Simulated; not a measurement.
# SiO2 (P3_121): W_Si, q = 0, part 2 of 2

Wanted: the geometry of W_Si at charge 0 in SiO2 (P3_121), and the states that it brings. We take a cell of 72 host atoms with 1 Si taken out and 1 W put in.

Plane-wave PAW DFT, r2SCAN; relaxation and single points of a defect supercell.

So far: The structure; Geometry, r2SCAN.

### Step 2. Geometry, r2SCAN (continued)

Level of this step: plane-wave PAW DFT, r2SCAN; relaxation of all atoms of a defect supercell; PAW set soft_1.

Relaxation path:

```tsv
step	energy less that of the first step (eV)	largest force component (eV/Å)
1	0.0000	14.4308
2	-8.2347	2.9967
3	-9.8773	0.5014
4	-9.9725	0.2819
5	-9.9678	0.2300
6	-10.0014	0.1687
7	-10.0092	0.0937
8	-10.0116	0.0687
9	-10.0130	0.0116
10	-10.0130	0.0116
```

Relaxation step 5 was tried and not accepted.

The atoms that moved most (Å, from the sites as typed, ahead of the random displacement, the mean shift of all atoms taken out):

```tsv
atom	dx	dy	dz	length
O9	0.211	0.344	-0.103	0.416
O14	0.192	0.354	0.103	0.416
O16	-0.133	-0.123	0.252	0.311
O4	-0.040	-0.177	-0.250	0.309
O42	0.155	-0.099	-0.168	0.249
O35	-0.163	0.084	0.168	0.248
O33	0.070	-0.177	0.009	0.191
O44	-0.188	-0.028	-0.009	0.190
```

The largest force component ends at 0.0116 eV/Å, within the tolerance of 0.02 eV/Å. The energy fell by 10.01 eV, counted from the randomly displaced start.

Neighbours of W10 at the end:

```tsv
atom	distance (Å)
O16	1.882
O4	1.882
O14	1.922
O9	1.922
Si30	3.161
Si38	3.161
Si12	3.185
Si2	3.187
```

### Step 3. Levels and charges at this geometry

The relaxed structure is kept and the sampling changed to a 2×2×2 shifted mesh. This run also reports how far each state near the gap is spread, and the spin density at the nuclei.

The sampling is now a 2×2×2 shifted mesh.

Input file q0_M2.point/input.yaml:

```yaml
crystal:
  checkpoint: "../q0_M2.relax.run"
  host: checkpoint
basis:
  ecutwfc: 500
  xc_grid: 2
hamiltonian:
  xc: r2scan
  pseudopotentials: { kind: paw, paw: { folder: soft_1 } }
kpoints:
  mp_grid: { grid: [2, 2, 2], shift: [0.5, 0.5, 0.5] }
magnetization:
  spin_polarized: true
  initial_magnetization: 2
  spin_locking: { lock_magnetization: hard }
scf:
  occupations: { method: fermi_dirac, width: 0.01 }
  max_iter: 80
output:
  forces: true
  eigenvalues: true
  charged_corrections:
    epsilon: [2.49, 2.49, 2.52]
    static_epsilon: [4.64, 4.64, 4.86]
    defect_position: [0.265514, 0.265514, 0.5]
  eigenstates: { localisation: true }
  populations: true
  efg: {}
  band_densities: [{ bands: [v1, v1] }, { bands: [c1, c1] }]
  write_density: true
  write_potential: true
  volumetric_format: npy
  elf: true
checkpoint:
  read: "../q0_M2.relax.run"
  write: "../q0_M2.point.run"
  compress: false
  write_wavefunctions: false
  write_every: 100000
```

Launch:

```
$ dft run input.yaml --threads 4 --pin off --max-ram 15073MiB --backend cpu --events-out ev --progress --plain --runs-dir out
```

Numbers of over 12 decimals in the logs are rounded to 6 here.

What it wrote:

```text
[...]
crystal.checkpoint: the structure is that of <dir>, a `relax` run, at its step 10: its result, under r2scan at a charge of 0 e; 72 atoms read, 1 with a starting moment; crystal.structure_sha256 for this input is
W: output.efg is read without spin–orbit coupling, which moves field gradients at and beside such atoms by some per cent and up to a factor of two; PAW files take it under magnetization.noncollinear and magnetization.spin_orbit
[...]
Crystal: 72 atoms, lattice volume = 908.797 Å³
Basis set: ecut = 500 eV, 23025 PW (Γ), exchange–correlation on 144×144×160 points (8 copies of the dense FFT grid, shifted against one another)
Bands: 270, of which v1, the nominal top of the filled ones, is band 197 counted from 1 (196 counted from 0)
Symmetry: 1 space group operations
[...]
k-points: 4 of 8 (time reversal used)
[...]
Stability of the state it starts from, as read at its close in the collinear treatment: not read, because the mixer in use, unlike msr1, does not test its closes by its own steps (another_mixer); its run was given moments
Starting moments: Σ|m| = 2 μB on 1 of 72 sites; this step starts from the density that it was given
[...]
SCF iter   5: F=-52475.631003 eV  HF=-52475.631003 eV  |F-HF|=6.66e-9  |Δ(HF+E_count)|=   5.08e-8  Δρ=1.36e-6 (↑1.27e-6 ↓1.36e-6)  dr2=5.57e-8  dr2_τ=5.19e-10  dr2_m=1.07e-9  M=2.000 μB ∫|m|=2.075 μB  ethr=2.54e-11  ⟨swp⟩=12.6  Hψ=14357  notcnv=0
SCF 1 converged in 5 iterations: F = -52475.631003 eV  dr2 = 5.57e-8
[...]
this state was not tested for a lower state beside it, because the mixer in use, unlike msr1, does not test its closes by its own steps (another_mixer; see scf.mixing.algorithm and scf.lower_state_search)
SCF converged after 5 iterations
Magnetization: 2.0000 μB (198.0000 up, 196.0000 down)
Absolute magnetization: 2.0792 μB (∫|ρ↑−ρ↓|, with the PAW one-centre terms)
[...]
Per-site moments (μB) at R_I (Å): [(1.27243066732355e-5, 0.666037), (0.00234624, 0.660454), (-1.0267518852887277e-5, 0.664120), [... 69 left out ...]
Free energy (F): -52475.631003 eV
[...]
Internal energy: -52475.631003 eV  (E = F + TS)
E sigma→0 (E₀):  -52475.631003 eV
Fermi energy:    7.287749 (↑ 7.353067, ↓ 5.223140) eV
[...]
--- Forces (eV/Å), atoms counted from 1 ---
  atom   1  Si     0.00168925     0.00243776     0.00044282
  atom   2  Si    -0.01701222    -0.00258494    -0.00663732
  [... 1 atom left out ...]
  atom   4  O      0.00645841    -0.00339500     0.01448056
  [... 3 atoms left out ...]
  atom   8  O      0.00466262     0.00184476     0.00345826
  atom   9  O     -0.01123764    -0.00463134     0.00588252
  atom  10  W      0.00267382     0.00696991    -0.00904796
  [... 1 atom left out ...]
  atom  12  Si     0.00717725    -0.01635247     0.00651617
  [... 1 atom left out ...]
  atom  14  O      0.00052593    -0.00679338    -0.00137712
  [... 1 atom left out ...]
  atom  16  O     -0.00495721     0.00156831    -0.01210647
  [... 13 atoms left out ...]
  atom  30  Si    -0.00126793     0.00325955     0.00548041
  [... 7 atoms left out ...]
  atom  38  Si     0.00098692    -0.00076774    -0.00388304
  [... 34 atoms left out ...]
  max |Σ_I F_I| component: 8.19e-4 eV/Å
--- PAW observables at the nuclei: V_zz in 10²¹ V/m², potentials from the cell's mean, atoms counted from 1 ---
  [... 2 lines on atoms farther from the defect left out ...]
  atom   2  Si V_zz =    -0.570691   η = 0.2862   by run symmetry: allowed
            electrostatic potential = -1354.573766 V   contact ρ = 12845.625179 e/Å³   contact ρ_s (e/Å³): all electrons +0.166514, valence +0.166140
  [... 2 lines on atoms farther from the defect left out ...]
  atom   4  O  V_zz =    +5.887154   η = 0.4562   by run symmetry: allowed
[...]
atom   8  O  V_zz =    +9.219066   η = 0.1304   by run symmetry: allowed
[...]
atom   9  O  V_zz =    +6.757371   η = 0.3022   by run symmetry: allowed
[...]
atom  10  W  V_zz =   +26.522001   η = 0.0630   by run symmetry: allowed
[...]
atom  12  Si V_zz =    -0.572317   η = 0.2936   by run symmetry: allowed
[...]
atom  14  O  V_zz =    +6.758752   η = 0.3022   by run symmetry: allowed
[...]
atom  16  O  V_zz =    +5.870225   η = 0.4605   by run symmetry: allowed
[...]
atom  30  Si V_zz =    -0.826051   η = 0.9685   by run symmetry: allowed
[...]
atom  38  Si V_zz =    -0.826595   η = 0.9687   by run symmetry: allowed
[...]
--- Band table (eV; the first three rows and the last of 8) ---
[...]
[... further k-points left out ...]
--- Löwdin populations: 72 sites ---
  site symbol       q [e]    m [muB]
     0     Si      2.1975     0.0001
     1     Si      2.2295     0.0057
  [... 1 atom left out ...]
     3      O      6.7159     0.0492
  [... 3 atoms left out ...]
     7      O      6.7943    -0.0004
     8      O      6.7261     0.0844
     9      W     12.3856     1.6746
  [... 1 atom left out ...]
    11     Si      2.2296     0.0057
  [... 1 atom left out ...]
    13      O      6.7259     0.0845
  [... 1 atom left out ...]
    15      O      6.7158     0.0492
  [... 13 atoms left out ...]
    29     Si      2.2359     0.0025
  [... 7 atoms left out ...]
    37     Si      2.2359     0.0025
  [... 34 atoms left out ...]
  spilling = 0.013133 (of n_electrons = 394.000000)
--- Band densities, each state counted as filled ---
  window                                       electrons  max residual (eV)  cut levels
  bands: [v1, v1]                    1.000000 + 1.000000             1.5e-4           0
  bands: [c1, c1]                    1.000000 + 1.000000             1.4e-4           0
```

Elapsed: 4.4 min, on 4 threads of Arm Neoverse V1, shared host; peak memory 6.3 GiB; 16 min of CPU time.

In the SCF lines HF is the Harris–Foulkes energy and dr2 the Hartree energy of the density residual, in eV; the loop may stop once dr2 is under the threshold and the program's other checks hold. Hψ counts applications of the Hamiltonian.

Under r2SCAN at a 2×2×2 shifted mesh the largest force component on this structure is 0.02 eV/Å.

States next to the filling edge at the first k-point, on the run's own zero (eigenstates.tsv). The participation number counts the atoms that a state is spread over, of 72; bands count from 0.

```tsv
spin	band	energy (eV)	occupation	participation	largest share on	share
down	190	2.129	1.00	38.7	O14	0.05
down	191	2.150	1.00	39.4	O49	0.05
down	192	2.172	1.00	37.1	O14	0.07
down	193	2.199	1.00	40.1	O68	0.06
down	194	2.216	1.00	33.3	O14	0.07
down	195	2.245	1.00	27.3	O9	0.11
down	196	8.200	0.00	2.4	W10	0.63
down	197	8.618	0.00	2.3	W10	0.65
down	198	8.985	0.00	2.7	W10	0.58
down	199	8.996	0.00	2.8	W10	0.57
down	200	9.683	0.00	12.9	W10	0.25
up	192	2.148	1.00	32.5	O23	0.07
up	193	2.192	1.00	35.4	O68	0.07
up	194	2.193	1.00	41.4	O35	0.04
up	195	2.221	1.00	39.4	O63	0.05
up	196	5.866	1.00	2.5	W10	0.60
up	197	6.388	1.00	2.5	W10	0.61
up	198	8.323	0.00	2.8	W10	0.58
up	199	8.421	0.00	2.8	W10	0.58
up	200	9.219	0.00	3.3	W10	0.52
up	201	9.627	0.00	55.7	W10	0.05
up	202	10.287	0.00	46.2	W10	0.06
```

Under r2SCAN at the first k-point of a 2×2×2 shifted mesh, the highest filled state is spin up, spread over 3 of 72 atoms, and the lowest empty one, 1.81 eV above it, is spin down, spread over 2 of 72 atoms.

Löwdin populations of the atoms near the centre, and their excess over far atoms of the same element, which can also hold differences between inequivalent host sites (the log counts sites from 0):

```tsv
atom	distance from the centre (Å)	electrons	excess
W10	0.01	12.386	-
O4	1.88	6.716	-0.075
O16	1.89	6.716	-0.075
O9	1.92	6.726	-0.065
O14	1.93	6.726	-0.065
Si38	3.16	2.236	0.036
Si30	3.17	2.236	0.036
Si2	3.19	2.230	0.030
```

The largest moments in the atoms' spheres: W10 0.74, O14 0.07, O9 0.07, O4 0.04, O16 0.04, Si30 0.00 μB.

Contact couplings A = (2/3) μ0 ge μB gN μN ρs / (2S h), for each element's most abundant magnetic isotope:

```tsv
atom	isotope	distance from the centre (Å)	contact spin density (e/Å³)	A (MHz)
Si38	29Si	3.16	0.223	-14.7
Si30	29Si	3.17	0.223	-14.7
Si2	29Si	3.19	0.167	-11.0
Si12	29Si	3.19	0.167	-11.0
W10	183W	0.01	0.431	6.0
O14	17O	1.93	0.116	-5.2
O9	17O	1.92	0.115	-5.2
O16	17O	1.89	0.0592	-2.7
O4	17O	1.88	0.0587	-2.6
O32	17O	3.46	0.0380	-1.7
```

Spin density in the ac plane at fractional y = 0.266, through the centre, with atoms of Si and W and O within 0.45 Å of it.

Ten even steps from '0' (0.00 e/Å³) to '9' (0.49 e/Å³), each cell a mean:
```
0000000000000000000000000000
0000000000000000000000000000
0000000000000000000000000000
0000000000000000000000000000
0000000000000000000000000000
0000000000000000000000000000
0000000000000000000000000000
0000000000000000000000000000
0000000000000000000000000000
0000024410000000000000000000
0000139922200000000000000000
0000134545300000000000000000
0000244583100000000000000000
0000001594000000000000000000
0000000121000000000000000000
0000000000000000000000000000
0000000000000000000000000000
0000000000000000000000000000
0000000000000000000000000000
0000000000000000000000000000
0000000000000000000000000000
0000000000000000000000000000
0000000000000000000000000000
0000000000000000000000000000
```
Columns run along a (9.8 Å), rows up along c (10.8 Å). Atoms in or near the plane, at fractional coordinates: Si at (0.27, 0.00), Si at (0.99, 0.32), W at (0.27, 0.50), Si at (0.01, 0.83), O at (0.43, 0.94), Si at (0.77, 0.99), Si at (0.51, 0.33), O at (0.93, 0.44), Si at (0.77, 0.50), Si at (0.50, 0.83), O at (0.93, 0.93).

Electrostatic potential energy in the ac plane at fractional y = 0.266, through the centre, with atoms of Si and W and O within 0.45 Å of it. With pseudopotentials it is smooth inside the atoms' cores, unlike the true potential.

Ten even steps from '_' (-33 eV) to '@' (10 eV), each cell a mean:
```
@@@@@@@@%%==..::..::--....**@@@@@@@@%%==..--::..--..::**
##%%%%##==--==--==**::____--####%%##======::--++::____--
::::++++..::**%%%%%%##==--::..::++==....**%%%%%%##--::--
::....****##@@@@@@@@@@%%==__::__::**++**%%@@@@@@@@%%++__
....::**%%@@@@@@@@@@@@%%++....__--##@@@@@@@@@@@@@@%%++..
----**%%@@@@@@@@@@@@@@%%##++--==##%%@@@@@@@@@@@@@@%%##++
####%%@@@@@@@@@@@@@@@@@@@@%%####%%@@@@@@@@@@@@@@@@@@@@%%
@@@@@@@@@@@@@@@@@@@@@@@@@@@@@@@@@@@@@@@@@@@@@@@@@@@@@@@@
@@@@@@@@@@@@@@%%%%@@@@@@@@@@@@@@@@@@@@@@@@@@@@@@@@@@@@@@
@@@@@@@@%%##**++++##%%@@@@@@@@@@@@@@@@%%%%####%%@@@@@@@@
@@@@@@%%##==..____::**%%@@@@@@@@@@@@%%**--....==##@@@@@@
@@@@@@%%**..________++%%@@@@@@@@@@@@%%==__==--__**##%%@@
@@@@@@%%##::________++##**%%@@@@@@@@%%++..::....--....++
##%%%%%%%%**--..::++##++--++####%%%%++====----**--____::
::==**##**########%%%%%%**--::::==++::::**%%%%%%##==----
..__--##**%%@@@@@@@@@@%%++..--::..++****%%@@@@@@@@##--__
..__==##@@@@@@@@@@@@@@%%++........**%%@@@@@@@@@@@@##--__
--==##%%@@@@@@@@@@@@@@@@%%++----**%%@@@@@@@@@@@@@@%%##==
##%%%%@@@@@@@@@@@@@@@@@@@@%%####%%@@@@@@@@@@@@@@@@@@%%%%
@@@@@@@@@@@@@@@@@@@@@@@@@@@@@@%%@@@@@@@@@@@@@@@@@@@@@@@@
@@@@@@@@@@@@@@@@@@@@@@@@@@@@@@@@@@@@@@@@@@@@@@@@@@@@@@@@
@@@@@@@@@@%%######%%@@@@@@@@@@@@@@@@@@%%%%####%%@@@@@@@@
@@@@@@@@%%**::....==##@@@@@@@@@@@@@@%%##--..::++##@@@@@@
@@@@@@@@%%--..++--..**##%%@@@@@@@@@@%%==..==::..**%%@@@@
```
Columns run along a (9.8 Å; values clipped at the 3rd and 97th percentile), rows up along c (10.8 Å). Atoms in or near the plane, at fractional coordinates: Si at (0.27, 0.00), Si at (0.99, 0.32), W at (0.27, 0.50), Si at (0.01, 0.83), O at (0.43, 0.94), Si at (0.77, 0.99), Si at (0.51, 0.33), O at (0.93, 0.44), Si at (0.77, 0.50), Si at (0.50, 0.83), O at (0.93, 0.93).

Valence density in the ac plane at fractional y = 0.266, through the centre, with atoms of Si and W and O within 0.45 Å of it. It is the smooth field of the valence electrons, not physical close to the nuclei.

Values in e/Å³, 13 rows by 16 columns, each cell a mean:
```
0.3 0.3 0.9 0.9 0.3 1.0 3.8 2.5 0.3 0.3 0.8 0.8 0.3 1.0 3.8 2.6
0.4 0.7 2.1 1.4 0.3 0.3 1.3 1.2 0.3 0.7 2.3 1.5 0.3 0.4 1.6 1.4
0.3 0.4 0.3 0.2 0.0 0.0 0.1 0.3 0.4 0.4 0.4 0.2 0.1 0.0 0.1 0.2
0.7 0.4 0.1 0.0 0.0 0.0 0.1 0.4 0.8 0.4 0.1 0.0 0.0 0.0 0.0 0.2
0.2 0.1 0.1 0.1 0.2 0.1 0.0 0.1 0.2 0.1 0.0 0.1 0.2 0.1 0.0 0.1
0.0 0.0 0.1 1.4 2.5 0.9 0.1 0.1 0.0 0.0 0.1 0.2 0.3 0.2 0.1 0.1
0.2 0.1 0.4 3.4 5.4 2.5 0.7 0.6 0.2 0.1 0.3 0.4 0.2 0.6 2.0 1.5
0.4 0.3 0.8 1.0 1.4 0.7 1.1 1.5 0.5 0.5 1.6 1.5 0.4 0.7 3.2 2.7
0.2 0.5 0.9 0.5 0.1 0.1 0.2 0.4 0.2 0.4 1.0 0.7 0.1 0.1 0.3 0.4
0.7 0.3 0.1 0.1 0.0 0.0 0.1 0.2 0.7 0.5 0.1 0.1 0.0 0.0 0.1 0.4
0.5 0.2 0.0 0.1 0.1 0.0 0.0 0.2 0.6 0.4 0.1 0.0 0.0 0.0 0.0 0.2
0.1 0.0 0.1 0.2 0.3 0.2 0.1 0.0 0.1 0.1 0.1 0.2 0.2 0.1 0.0 0.0
0.1 0.0 0.1 0.2 0.2 0.3 0.5 0.3 0.1 0.0 0.1 0.2 0.2 0.3 0.4 0.2
```
Columns run along a (9.8 Å), rows up along c (10.8 Å). Atoms in or near the plane, at fractional coordinates: Si at (0.27, 0.00), Si at (0.99, 0.32), W at (0.27, 0.50), Si at (0.01, 0.83), O at (0.43, 0.94), Si at (0.77, 0.99), Si at (0.51, 0.33), O at (0.93, 0.44), Si at (0.77, 0.50), Si at (0.50, 0.83), O at (0.93, 0.93).

### Step 4. Results

* charge: 0
* total moment: 2.00 μB, locked in the input
* energy over the lowest state of this charge, uncorrected: 0.05 eV
* energy gained in the first finished relaxation of this state as set up: 10.01 eV, from the randomly displaced start
* largest displacement from the ideal sites: 0.42 Å
* neighbours of W10: O 1.88, O 1.88, O 1.92, O 1.92, Si 3.16, Si 3.16, Si 3.19, Si 3.19 Å
* move of W10 off its site: 0.00 Å
* highest filled state at the first k-point: spin up, spread over 3 of 72 atoms
* lowest empty state at the first k-point: 1.81 eV above it, spin down, spread over 2 of 72 atoms
* largest contact hyperfine coupling: -14.7 MHz (29Si, Si38)

What this shows: At charge 0 the cell relaxes by 10.01 eV from its start (a figure that depends in part on that start) in its first finished relaxation; after the last one (r2SCAN) atoms stand up to 0.42 Å from the ideal sites; at the first k-point the highest filled state is spread over 3 of 72 atoms and the lowest empty one lies 1.81 eV above it. Another run of this charge, with another spin or start, lies 0.05 eV lower under r2SCAN at a 2×2×2 shifted mesh, a margin that sampling or further relaxation can turn. The energy fell by 10.013 eV from the randomly displaced start; against the sites as typed, O9 ends farthest off, by 0.42 Å, once the mean shift is taken out. Keep in mind: r2SCAN makes the gap too small and tends to spread out bound carriers; spin–orbit coupling, which can matter with heavy atoms, is left out.

[Logs are printed without paths, hosts, clocks, repeated set-up lines and the standing remarks that a program may print on its own settings, such as how far it seeks lower states.]

[Hosts, paths, dates, database ids (printed as entryN), source tags and the programs' standing remarks are cut or masked in the printed files.]

[A defect's name tells the site on which it was built; relaxed atoms can leave that site.]

[For some hosts the program warned that the k-mesh of the response run may be too coarse for force constants and the static dielectric constant; such warnings are not shown here.]
